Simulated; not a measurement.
# MnSe (model structure): convergence and level of theory in optics, part 2 of 2

How far do the settings move the optical read-outs of MnSe (model structure)? The structure is a model built here, which may or may not match a known phase.

DFT, PBE, plane-wave PAW, default files, scalar-relativistic, independent-particle optical response without local fields.

So far. Step 4 (Functional PBEsol): The strongest peak goes from 7.07 to 7.04 eV, at about the same cost. Step 5 (Spin-orbit coupling): The strongest peak stays at 7.07 eV, at 4.6 times the base run's time.

In doubt: warnings of the run leave room for a lower electronic state (steps 3, 4, 7, 8), so energies may not be the lowest and differences between runs may mislead.

## (7) Coarser mesh, 8×8×1

The spectrum is a sum over the zone, so the mesh is the first thing to converge.

Input file input.yaml:

```yaml
crystal:
  lattice:
    - [4.3576825264, 0.0, 0.0]
    - [0.0, 4.3576825264, 0.0]
    - [0.0, 0.0, 17.74]
  atoms:
    - { symbol: Se, position: [0.0, 0.0, 0.4226826029] }
    - { symbol: Se, position: [0.5, 0.5, 0.5773173971] }
    - { symbol: Mn, position: [0.0, 0.5, 0.5], spin: 4.0 }
    - { symbol: Mn, position: [0.5, 0.0, 0.5], spin: 4.0 }
magnetization:
  spin_polarized: true
kpoints:
  mp_grid: { grid: [8, 8, 1] }
scf:
  occupations: { method: fermi_dirac, width: 0.05 }
hamiltonian:
  xc: pbe
  pseudopotentials: { kind: paw }
output:
  optics:
    e_range: [0, 15]
    de: 0.05
    sigma: 0.1
    drude_damping: 0.1
    nscf_kmesh: { grid: [8, 8, 1] }
    bands: { spectra_wanted_up_to: 15 }
```

Command:

```sh
$ dft run input.yaml --threads 4 --pin off --max-ram 8192MiB --backend cpu --events-out ev --progress --plain --runs-dir out
```

Numbers of over 12 decimals in the logs are rounded to 6 here.

The program printed:

```text
[...]
Crystal: 4 atoms, lattice volume = 336.872 Å³
Basis set: ecut = 420 eV, 6619 PW (Γ)
Bands: 42, of which v1, the nominal top of the filled ones, is band 31 counted from 1 (30 counted from 0)
[...]
k-points: 15 of 64
[...]
SCF 1 converged in 13 iterations: F = -18736.683731 eV  dr2 = 1.36e-12
[...]
SCF converged after 13 iterations
Magnetization: 9.3791 μB (35.6896 up, 26.3104 down)
[...]
Free energy (F): -18736.683731 eV
[...]
Fermi energy:    -1.200336 eV
[...]
(head of the table of spectra)
# intraband_term = drude
# n_periodic_directions = 2
[...]
# eps1_interband_at_0_completed(xx yy zz) = 6.337818 6.337818 2.318878
# k_sum = mesh_cells
# eps2_relative_error = 0.0005
# drude_weight_relative_error = 0.0038
# eps1_interband_at_0_relative_error = 0.0137
# f_sum_interband_n_eff(xx yy zz) = 22.958062 22.958062 23.291474
# f_sum_interband_n_eff_momentum_only(xx yy zz) = 17.771983 17.771983 17.812819
# fermi_ev = -1.191917
# fermi_mp_grid = 8 8 1
# fermi_mp_shift = 0 0 0
# occupation_method = fermi_dirac
# smearing_width_ev = 5e-2
# drude_damping_ev = 1e-1
[...]
# drude_plasma_energy_ev(xx yy zz) = 1.227535 1.227535 0.000000
# f_sum_intraband_n_eff(xx yy zz) = 0.368144 0.368144 0.000000
# f_sum_n_eff(xx yy zz) = 23.326206 23.326206 23.291474 of n_electrons = 62.000000
```

Wall time 47 s (4 threads of Intel Xeon 6975P-C (Granite Rapids), shared host); peak memory 1.9 GiB.

Numbers from this step:

| Property | Result |
| --- | --- |
| magnetization | 9.379 μB |
| absolute magnetization | 9.383 μB |
| site moments | 0.09233, 0.09233, 4.094, 4.094 μB |
| strongest absorbance peak | 7.068 eV |
| peak absorbance | 15.57 % |
| bands summed | 106 |
| spectra valid up to | 20.85 eV |
| program's estimate of the k-sum error in Im epsilon | 0.05 % |
| electrons in the f-sum | 23.33 |

The absorbance of the free sheet has structure finer than the step of the table below, so its rows give means over 0.5 eV, whole bins alone (the curve runs from 0.3 to 15 eV). Peaks (eV: height): base run 4.05: 8.53, 5.35: 11.9, 7.05: 15.5, 9.80: 7.50; coarser mesh, 8×8×1 4.05: 8.53, 5.35: 11.9, 7.05: 15.5, 9.80: 7.50.

The runs together. Table of absorbance of the free sheet by photon energy; means over each step:

```
photon energy (eV)  base run (%)  coarser mesh, 8×8×1 (%)
               1.0         0.182                    0.182
               1.5         0.170                    0.170
               2.0         0.553                    0.553
               2.5          2.10                     2.10
               3.0          3.71                     3.71
               3.5          5.89                     5.89
               4.0          7.44                     7.44
               4.5          7.11                     7.11
               5.0          7.84                     7.84
               5.5          10.6                     10.6
               6.0          7.64                     7.65
               6.5          8.98                     8.98
               7.0          13.2                     13.2
               7.5          11.5                     11.5
               8.0          10.0                     10.0
               8.5          8.97                     8.97
               9.0          6.96                     6.96
               9.5          5.88                     5.89
              10.0          6.38                     6.38
              10.5          5.80                     5.79
              11.0          3.73                     3.73
              11.5          3.18                     3.18
              12.0          3.01                     3.01
              12.5          2.60                     2.60
              13.0          2.92                     2.92
              13.5          3.21                     3.21
              14.0          3.46                     3.46
              14.5          3.45                     3.45
```

The strongest peak stays at 7.07 eV, in 46 % of the base run's time.

## (8) Line width, 0.03 eV

Only the lines' width or shape changes, not the transitions.

input.yaml, as its differences from that of step 7:

```diff
@@ -23,5 +23,5 @@
     de: 0.05
-    sigma: 0.1
+    sigma: 0.03
     drude_damping: 0.1
-    nscf_kmesh: { grid: [8, 8, 1] }
+    nscf_kmesh: { grid: [14, 14, 1] }
     bands: { spectra_wanted_up_to: 15 }
```

The program printed:

```text
[...]
Crystal: 4 atoms, lattice volume = 336.872 Å³
Basis set: ecut = 420 eV, 6619 PW (Γ)
Bands: 42, of which v1, the nominal top of the filled ones, is band 31 counted from 1 (30 counted from 0)
[...]
k-points: 15 of 64
[...]
SCF 1 converged in 13 iterations: F = -18736.683731 eV  dr2 = 1.36e-12
[...]
SCF converged after 13 iterations
Magnetization: 9.3791 μB (35.6896 up, 26.3104 down)
[...]
Free energy (F): -18736.683731 eV
[...]
Fermi energy:    -1.200336 eV
[...]
(head of the table of spectra)
# intraband_term = drude
# n_periodic_directions = 2
[...]
# eps1_interband_at_0_completed(xx yy zz) = 25.119313 25.119313 2.327406
# k_sum = mesh_cells
# eps2_relative_error = 0.0005
# drude_weight_relative_error = 0.0026
# eps1_interband_at_0_relative_error = 0.0283
# f_sum_interband_n_eff(xx yy zz) = 22.896690 22.896690 23.232843
# f_sum_interband_n_eff_momentum_only(xx yy zz) = 17.735537 17.735537 17.776491
# fermi_ev = -1.191961
# fermi_mp_grid = 14 14 1
# fermi_mp_shift = 0 0 0
# occupation_method = fermi_dirac
# smearing_width_ev = 5e-2
# drude_damping_ev = 1e-1
[...]
# drude_plasma_energy_ev(xx yy zz) = 1.227786 1.227786 0.000000
# f_sum_intraband_n_eff(xx yy zz) = 0.368295 0.368295 0.000000
# f_sum_n_eff(xx yy zz) = 23.264985 23.264985 23.232843 of n_electrons = 62.000000
```

Wall time 2.7 min (4 threads); peak memory 2.9 GiB; 7.6 min of CPU time.

Numbers from this step:

```
strongest absorbance peak : 7.055 eV
peak absorbance           : 17.75 %
bands summed              : 105
spectra valid up to       : 20.92 eV
electrons in the f-sum    : 23.26
```

The absorbance of the free sheet has structure finer than the step of the table below, so its rows give means over 0.5 eV, whole bins alone (the curve runs from 0.3 to 15 eV). Peaks (eV: height): base run 4.05: 8.53, 5.35: 11.9, 7.05: 15.5, 9.80: 7.50; line width, 0.03 eV 2.30: 3.92, 3.70: 8.44, 4.05: 9.93, 4.65: 9.64, 5.35: 12.9, 7.05: 17.7, 9.80: 8.95.

The runs together. Absorbance of the free sheet against photon energy; means over each step:

```
photon energy (eV)  base run (%)  line width, 0.03 eV (%)
               1.0         0.182                    0.182
               1.5         0.170                    0.172
               2.0         0.553                    0.486
               2.5          2.10                     2.15
               3.0          3.71                     3.72
               3.5          5.89                     5.96
               4.0          7.44                     7.37
               4.5          7.11                     7.20
               5.0          7.84                     7.71
               5.5          10.6                     10.6
               6.0          7.64                     7.53
               6.5          8.98                     8.97
               7.0          13.2                     13.2
               7.5          11.5                     11.5
               8.0          10.0                    10.00
               8.5          8.97                     9.09
               9.0          6.96                     6.85
               9.5          5.88                     5.77
              10.0          6.38                     6.45
              10.5          5.80                     5.83
              11.0          3.73                     3.71
              11.5          3.18                     3.16
              12.0          3.01                     3.02
              12.5          2.60                     2.59
              13.0          2.92                     2.95
              13.5          3.21                     3.19
              14.0          3.46                     3.47
              14.5          3.45                     3.45
```

The strongest peak hardly moves (7.068 to 7.055 eV), at 1.6 times the base run's time.

## (9) Cost and result

Missteps, static runs and runs along another axis are left out of this table.

Times are for 4 threads of Intel Xeon 6975P-C (Granite Rapids), shared host. The series side by side:

```
no.                  run  strongest absorbance peak (eV)     time  memory (GiB)
  1             spectrum                           7.068  1.7 min           2.8
  2    functional PBEsol                           7.041     97 s           2.8
  3  spin-orbit coupling                           7.073  7.8 min           5.7
  4  coarser mesh, 8×8×1                           7.068     47 s           1.9
  5  line width, 0.03 eV                           7.055  2.7 min           2.9
```

## (10) Results

```yaml
strongest_absorbance_peak: 7.07 eV
peak_absorbance: 15.6 %
```

In the base run the highest peak of the absorbance, the carriers’ rise at the lowest energies apart, is 15.6 % of normally incident light, at 7.07 eV (E ∥ x, up to 15 eV). The carriers' damping of 0.1 eV is typed, not computed; it shapes the response at the lowest energies. The magnetic state comes from one start and need not be the lowest. In the base run the cell is 17.7 Å high, and the in-plane polarisability is (ε − 1) times that height over 4π; a run in another cell uses its own height. The Fermi-Dirac width of 0.05 eV acts as an electron temperature of 580 K in the carriers' term.

[Logs are printed without paths, hosts, clocks, repeated set-up lines and the standing remarks that a program may print on its own settings, such as how far it seeks lower states.]

[Hosts, paths, dates, database ids (printed as entryN), source tags and the programs' standing remarks are cut or masked in the printed files.]
